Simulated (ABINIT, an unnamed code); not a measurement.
# A GW chain in ABINIT: Ba2H3I (P-3m1), part 3 of 3

How does a plane-wave GW calculation on Ba2H3I (P-3m1) run from the first input to the gap?

ABINIT 10.8.3.22 (patched build); LDA and many-body steps on it, plane waves. Known limits of the many-body steps: not at the basis limit; no spin-orbit coupling; coarse k mesh.

So far. Step 3 (Bands along the symmetry lines): The gap is 1.962 eV, as in the run before at this level. Step 4 (Empty states on the mesh, 3×3×1 mesh, 93 bands): On this mesh the gap is 2.309 eV. The earlier step found 1.962 eV, so this mesh misses an edge.

## Step 5: Screening, 3×3×1 mesh, 85 bands, screening to 98 eV

The RPA dielectric matrix is built and inverted for each q.

This step: RPA screening on LDA, plane waves, norm-conserving pseudopotentials.

Contents of run.abi:

```
acell 3*1.0 Angstrom
rprim 
  4.536403231722 0.000000000020 0.000000000000
  -2.268201615878 3.928640440471 0.000000000000
  0.000000000000 0.000000000000 8.119554120000
ntypat 3
znucl 56 1 53
natom 6
typat 1 1 2 2 2 3
xred 
  0.666666666667 0.333333333333 0.684719380000
  0.333333333333 0.666666666667 0.315280620000
  0.666666666667 0.333333333333 0.356100520000
  0.333333333333 0.666666666667 0.643899480000
  0.000000000000 0.000000000000 0.500000000000
  0.000000000000 0.000000000000 0.000000000000
pp_dirpath "pseudos"
pseudos "Ba.upf, H.upf, I.upf"
ecut 31
ngkpt 3 3 1
nshiftk 1
shiftk 0 0 0
kptopt 1
chksymbreak 0
istwfk *1
occopt 1
irdwfk 1
optdriver 3
nband 85
ecuteps 3.6
inclvkb 2
awtr 1
symchi 1
indata_prefix "in"
outdata_prefix "out"
tmpdata_prefix "tmp"
```

Run with:

```bash
$ abinit run.abi > log
```

Numbers of over 12 decimals in the logs are rounded to 6 here.

The log of the run:

```text
.Version 10.8.3.22 of ABINIT. v10.8.2 released Aug 2026.

 Symmetries : space group P-3 m 1 (#164); Bravais hP (primitive hexag.)
[... echo of the input left out ...]
== DATASET  1 ==================================================================
-   mpi_nproc: 1, omp_nthreads: -1 (-1 if OMP is not activated)

--- !DatasetInfo
iteration_state: {dtset: 1, }
dimensions: {natom: 6, nkpt: 3, mband: 85, nsppol: 1, nspinor: 1, nspden: 1, mpw: 8061, }
cutoff_energies: {ecut:  31.0, pawecutdg:  -1.0, }
electrons: {nelect:   3.00000000E+01, charge:   0.00000000E+00, occopt:   1.00000000E+00, tsmear:   1.00000000E-02, }

 SCREENING: Calculation of the susceptibility and dielectric matrices

 Based on a program developped by R.W. Godby, V. Olevano, G. Onida, and L. Reining.
 Incorporated in ABINIT by V. Olevano, G.-M. Rignanese, and M. Torrent.
.Using double precision arithmetic ; gwpc =  8

[... cell and pseudopotentials left out ...]
--------------------------------------------------------------------------------

 ==== K-mesh for the wavefunctions ====
 Number of points in the irreducible wedge :     3
[... list of points left out ...]
 Together with 12 symmetry operations and time-reversal symmetry
 yields     9 points in the full Brillouin Zone.

 ==== Q-mesh for the screening function ====
 Number of points in the irreducible wedge :     3
[... list of points left out ...]
 Together with 12 symmetry operations and time-reversal symmetry
 yields     9 points in the full Brillouin Zone.

 setmesh: FFT mesh size selected  =    25x   25x   54
          total number of points  =        33750

 vcoul_init : cutoff-mode = AUXILIARY_FUNCTION
 q-points for optical limit:   1
     1)      0.000010    0.000020    0.000030

- screening: taking advantage of time-reversal symmetry
- Maximum band index for partially occupied states nbvw = 15
- Remaining bands to be divided among processors   nbcw = 70
- Number of bands treated by each node ~70

 Number of electrons calculated from density =   30.0000; Expected =   30.0000
 average of density, n =  0.030721
 r_s =    1.9807
 omega_plasma =   16.9073 [eV]

 calculating chi0 at frequencies [eV] :
  1    0.000000E+00    0.000000E+00
  2    0.000000E+00    1.690732E+01

--------------------------------------------------------------------------------
  q-point number  1        q = ( 0.000000, 0.000000, 0.000000) [r.l.u.]
--------------------------------------------------------------------------------
[... chi0 elements left out ...]
 For q-point:  0.000010 0.000020 0.000030
  dielectric constant =   4.9450
  dielectric constant without local fields =   5.6598

  Average fulfillment of the sum rule on Im[epsilon] for q-point    1 :     77.77  [%]
[... wings left out ...]
  q-point number  2        q = ( 0.333333, 0.000000, 0.000000) [r.l.u.]
--------------------------------------------------------------------------------
[... chi0 elements left out ...]
  Average fulfillment of the sum rule on Im[epsilon] for q-point    2 :     83.97  [%]

 [... 1 further q-points ...]
```

Numbers from this step:

* ε∞ with local fields, on this mesh, along the program's q direction: 4.945
* the same without local fields: 5.660
* plasma frequency: 16.91 eV
* plane waves in the screening matrix: 337

Local fields lower ε∞ by 13 %. On a Γ-centred mesh this coarse the value itself is usually too large, while a short band sum pulls it down.

## Step 6: Self-energy, 3×3×1 mesh, 85 bands, screening to 98 eV

The self-energy is evaluated for the states that the input lists, and the levels follow from it, in one-shot runs by the linearised quasiparticle equation.

This step: G0W0 on LDA, plane waves, norm-conserving pseudopotentials.

run.abi: that of step 5 with these lines changed.

```diff
@@ -27,8 +27,17 @@
 irdwfk 1
-optdriver 3
+optdriver 4
 nband 85
+gwcalctyp 0
+ecutsigx 31
+symsigma 1
+nkptgw 2
+kptgw 
+  0.0000000000 0.0000000000 0.0000000000
+  0.3333333333 0.3333333333 0.0000000000
+bdgw 
+  14 18
+  14 17
 ecuteps 3.6
-inclvkb 2
-awtr 1
-symchi 1
+irdscr 1
+ppmodel 1
 indata_prefix "in"
```

Run with:

```bash
$ abinit run.abi > log
```

The log of the run:

```text
.Version 10.8.3.22 of ABINIT. v10.8.2 released Aug 2026.

 Symmetries : space group P-3 m 1 (#164); Bravais hP (primitive hexag.)
[... echo of the input left out ...]
== DATASET  1 ==================================================================
-   mpi_nproc: 1, omp_nthreads: -1 (-1 if OMP is not activated)

--- !DatasetInfo
iteration_state: {dtset: 1, }
dimensions: {natom: 6, nkpt: 3, mband: 85, nsppol: 1, nspinor: 1, nspden: 1, mpw: 8061, }
cutoff_energies: {ecut:  31.0, pawecutdg:  -1.0, }
electrons: {nelect:   3.00000000E+01, charge:   0.00000000E+00, occopt:   1.00000000E+00, tsmear:   1.00000000E-02, }

 SIGMA: Calculation of the GW corrections

 Based on a program developped by R.W. Godby, V. Olevano, G. Onida, and L. Reining.
 Incorporated in ABINIT by V. Olevano, G.-M. Rignanese, and M. Torrent.
.Using double precision arithmetic ; gwpc =  8

[... cell and pseudopotentials left out ...]
--------------------------------------------------------------------------------

 ==== K-mesh for the wavefunctions ====
 Number of points in the irreducible wedge :     3
[... list of points left out ...]
 Together with 12 symmetry operations and time-reversal symmetry
 yields     9 points in the full Brillouin Zone.

 ==== Q-mesh for screening function ====
 Number of points in the irreducible wedge :     3
[... list of points left out ...]
 Together with 12 symmetry operations and time-reversal symmetry
 yields     9 points in the full Brillouin Zone.

 vcoul_init : cutoff-mode = AUXILIARY_FUNCTION
 q-points for optical limit:   1
     1)      0.000010    0.000020    0.000030
 setmesh: FFT mesh size selected  =    40x   40x   80
          total number of points  =       128000

 Number of electrons calculated from density =   30.0000; Expected =   30.0000
 average of density, n =  0.030721
 r_s =    1.9807
 omega_plasma =   16.9073 [eV]

 === KS Band Gaps ===
  >>>> For spin  1
   Minimum direct gap =   2.4719 [eV], located at k-point      :   0.0000  0.0000  0.0000
   Fundamental gap    =   2.3089 [eV], Top of valence bands at :   0.0000  0.0000  0.0000
                                       Bottom of conduction at :   0.3333  0.3333  0.0000
 SIGMA fundamental parameters:
 PLASMON POLE MODEL  1
 number of plane-waves for SigmaX                 8055
 number of plane-waves for SigmaC and W            337
 number of plane-waves for wavefunctions          8055
 number of bands                                    85
 number of independent spin polarizations            1
 number of spinorial components                      1
 number of k-points in IBZ                           3
 number of q-points in IBZ                           3
 number of symmetry operations                      12
 number of k-points in BZ                            9
 number of q-points in BZ                            9
 number of frequencies for dSigma/dE                 9
 frequency step for dSigma/dE [eV]                0.25
 number of omega for Sigma on real axis              0
 max omega for Sigma on real axis  [eV]           0.00
 zcut for avoiding poles [eV]                     0.10

 EPSILON^-1 parameters (SCR file):
 dimension of the eps^-1 matrix on file            337
 dimension of the eps^-1 matrix used               337
 number of plane-waves for wavefunctions          8055
 number of bands                                    85
 number of q-points in IBZ                           3
 number of frequencies                               2
 number of real frequencies                          1
 number of imag frequencies                          1

 matrix elements of self-energy operator (all in [eV])

 Perturbative Calculation

--- !SelfEnergy_ee
iteration_state: {dtset: 1, }
kpoint     : [   0.000,    0.000,    0.000, ]
spin       : 1
KS_gap     :    2.472
QP_gap     :    3.953
Delta_QP_KS:    1.481
data: !SigmaeeData |
     Band     E0 <VxcDFT>   SigX SigC(E0)      Z dSigC/dE  Sig(E)    E-E0       E
       14   1.709 -10.744 -13.929   2.458   0.775  -0.291 -11.307  -0.563   1.146
       15   3.886 -10.469 -13.064   1.963   0.777  -0.287 -10.961  -0.491   3.395
       16   6.358  -8.401  -3.923  -3.273   0.822  -0.217  -7.411   0.990   7.348
       17   6.437  -9.533  -4.745  -3.328   0.815  -0.227  -8.342   1.191   7.627
       18   6.437  -9.533  -4.745  -3.328   0.815  -0.227  -8.342   1.191   7.627

--- !SelfEnergy_ee
iteration_state: {dtset: 1, }
kpoint     : [   0.333,    0.333,    0.000, ]
spin       : 1
KS_gap     :    4.127
QP_gap     :    5.789
Delta_QP_KS:    1.662
data: !SigmaeeData |
     Band     E0 <VxcDFT>   SigX SigC(E0)      Z dSigC/dE  Sig(E)    E-E0       E
       14   2.068 -10.852 -14.136   2.524   0.773  -0.294 -11.439  -0.587   1.482
       15   2.068 -10.852 -14.136   2.524   0.773  -0.294 -11.439  -0.587   1.482
       16   6.195  -8.824  -4.202  -3.306   0.817  -0.223  -7.748   1.075   7.271
       17   6.195  -8.824  -4.202  -3.306   0.817  -0.223  -7.748   1.075   7.271

== END DATASET(S) ==============================================================
================================================================================

 -outvars: echo values of variables after computation  --------
           etotal      0.0000000000E+00
            nband          85
             nkpt           3
          spgroup         164
 [... the other variables as echoed above ...]

 Calculation completed.
```

Numbers from this step:

```yaml
g0w0_gap_on_the_points_computed: 3.876 eV
starting_gap_on_the_mesh: 2.309 eV
k_of_the_valence_top: 0, 0, 0
k_of_the_conduction_bottom: 0.3333, 0.3333, 0
z_at_the_valence_top: 0.777
z_at_the_conduction_bottom: 0.817
least_direct_g0w0_gap_on_the_computed_points: 3.953 eV
```

The gap on the mesh goes from 2.31 eV to 3.88 eV, a correction of +1.57 eV. The start differs from the 1.96 eV found before because the two sample other k points.

Limits: finite bands, cutoff and mesh; no spin-orbit coupling; coarse k mesh. v1 is the top filled band, c1 the lowest empty one. Levels before and after the correction, in eV, zero at the valence-band top of each column:

```csv
,conduction bottom,valence top
Kohn-Sham,2.31,0.00
G0W0,3.88,0.00
```

```csv
,level,energy (eV)
Kohn-Sham,Γ v2,-2.177
Kohn-Sham,Γ v1,0.000
Kohn-Sham,Γ c1,2.472
Kohn-Sham,Γ c2-c3,2.550
Kohn-Sham,(0.333 0.333 0) v2-v1,-1.818
Kohn-Sham,(0.333 0.333 0) c1-c2,2.309
G0W0,Γ v2,-2.249
G0W0,Γ v1,0.000
G0W0,Γ c1,3.953
G0W0,Γ c2-c3,4.232
G0W0,(0.333 0.333 0) v2-v1,-1.913
G0W0,(0.333 0.333 0) c1-c2,3.876
```

## Step 8: Results

```json
{
 "LDA gap": "1.96 eV, indirect",
 "G0W0 gap on the mesh": "3.88 eV",
 "G0W0 gap over the zone (rigid shift)": "3.53 eV",
 "GW settings": "3×3×1 mesh, 85 bands, screening to 98 eV, Godby-Needs plasmon pole",
 "known limits": "not at the basis limit; no spin-orbit coupling; coarse k mesh"
}
```

What this shows: G0W0 moves the gap on the mesh from 2.31 eV to 3.88 eV (+1.57 eV), with Z of 0.78 and 0.82 at the edges. The mesh misses the band edges by 0.35 eV in all; a rigid shift gives 3.53 eV for the zone. Local fields lower the RPA ε∞ on this mesh from 5.66 to 4.95; a Γ-centred mesh this coarse tends to raise both, most where the direct gap is narrow, while a short band sum lowers them. Only 2 of the mesh's irreducible points were corrected, so a valley elsewhere could overtake. The dearest step here is «bands along the symmetry lines». Bands and cutoff are finite, so the gap is not at the basis limit. The miss can reach some tenths of an eV and take either sign; the mesh is an error of its own. In the G0W0 run levels were corrected at 2 k points alone, so a gap called «on the mesh» is the least over those, and an edge elsewhere would be missed. A denser mesh or path gives a starting gap of 1.96 eV: the GW mesh misses a band edge, so its gaps are not the fundamental one. The 3×3×1 mesh is coarse for this cell, which bears on the long-range parts of exchange and screening. The many-body steps are scalar-relativistic: spin-orbit coupling is not in them.

[Paths, hosts, dates, memory and timing lines, banners, echoed tables and standing remarks are left out of the program output.]

[Logs are printed without paths, hosts, clocks, repeated set-up lines and the standing remarks that a program may print on its own settings, such as how far it seeks lower states.]

[Runs of the session that timed out or met a known fault of the program may be left out.]

[Hosts, paths, dates, database ids (printed as entryN), source tags and the programs' standing remarks are cut or masked in the printed files.]

[G0W0 gaps are taken among the corrected bands and points alone; a level outside them can change the order at an edge.]

[Where the unnamed code stands beside ABINIT at settings called matched, ABINIT's density can come from a denser mesh and the files from another edition; pairs whose starting gaps differed by over 0.03 eV were left out, so agreement reads better than it is.]
